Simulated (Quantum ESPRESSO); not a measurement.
Entries from a set of simulations; values are calculated unless marked as measured.

```
! title: SiC (Moissanite 3C): converging a phonon run
! method: DFT LDA, scalar-relativistic, plane waves, PseudoDojo norm-conserving pseudopotentials
! program: Quantum ESPRESSO 7.5
! settings of one run: cutoff 90 Ry, 12×12×12 k-mesh, fixed occupations, response threshold 1.00e-18, field response on, q point (0, 0, 0)
! notes: These are harmonic frequencies at zero temperature: anharmonic shifts and linewidths and thermal expansion are left out.
! space group after relaxation: F-43m
! volume per atom: 10.1 Å³
! gap on the k-mesh: 1.31 eV
! highest optical zone-centre mode (no LO-TO term): 798.1 cm⁻¹
! highest mode moved by the LO-TO term: 973.9 cm⁻¹
! mean high-frequency dielectric constant: 6.88
! largest Born charge in size (third of the trace): 2.72 e
! mean static dielectric constant: 10.2
! imaginary optical modes at the zone centre (no q mesh in this session): none
! shift between the two tightest values of k divisions: 0 cm⁻¹
CELL_PARAMETERS angstrom
-2.16277 0.00000 2.16277
0.00000 2.16277 2.16277
-2.16277 2.16277 0.00000
ATOMIC_POSITIONS crystal
Si 0.00000 0.00000 0.00000
C 0.25000 0.25000 0.25000
```

Wall times in the study that this comes from, which may hold more runs than are used here (LDA, SiC, 2 atoms), on shared hosts:

| program | run | k-mesh | cutoff | hardware | runs | wall time |
| --- | --- | --- | --- | --- | --- | --- |
| Quantum ESPRESSO's pw.x | SCF | 4×4×4 to 16×16×16 | 90 Ry | 4 MPI ranks of Arm Neoverse V2 | 8 | 1.6 to 14 s each |
| Quantum ESPRESSO's pw.x | cell relaxation | 10×10×10 | 108 Ry | 4 MPI ranks of Arm Neoverse V2 | 1 | 22 s |
| Quantum ESPRESSO's ph.x | phonons by linear response | 12×12×12 to 16×16×16 | 90 Ry | 4 MPI ranks of Arm Neoverse V2 | 4 | 57 s to 1.9 min each |
| Quantum ESPRESSO's dynmat.x | zone-centre modes, IR and Raman | 12×12×12 | 90 Ry | 1 thread of Arm Neoverse V2 | 2 | 0.47 s each |
| Quantum ESPRESSO's ph.x | phonons by linear response (altered settings) | 4×4×4 to 10×10×10 | 90 Ry | 4 MPI ranks of Arm Neoverse V2 | 4 | 8.3 to 40 s each |

Each time is that of one step. Some steps read the files of earlier runs, which need not all be listed here.

[Host names and launcher messages were left out of these logs when they were recorded.]

[Logs are printed without paths, hosts, clocks, repeated set-up lines and the standing remarks that a program may print on its own settings, such as how far it seeks lower states.]

[Hosts, paths, dates, database ids (printed as entryN), source tags and the programs' standing remarks are cut or masked in the printed files.]
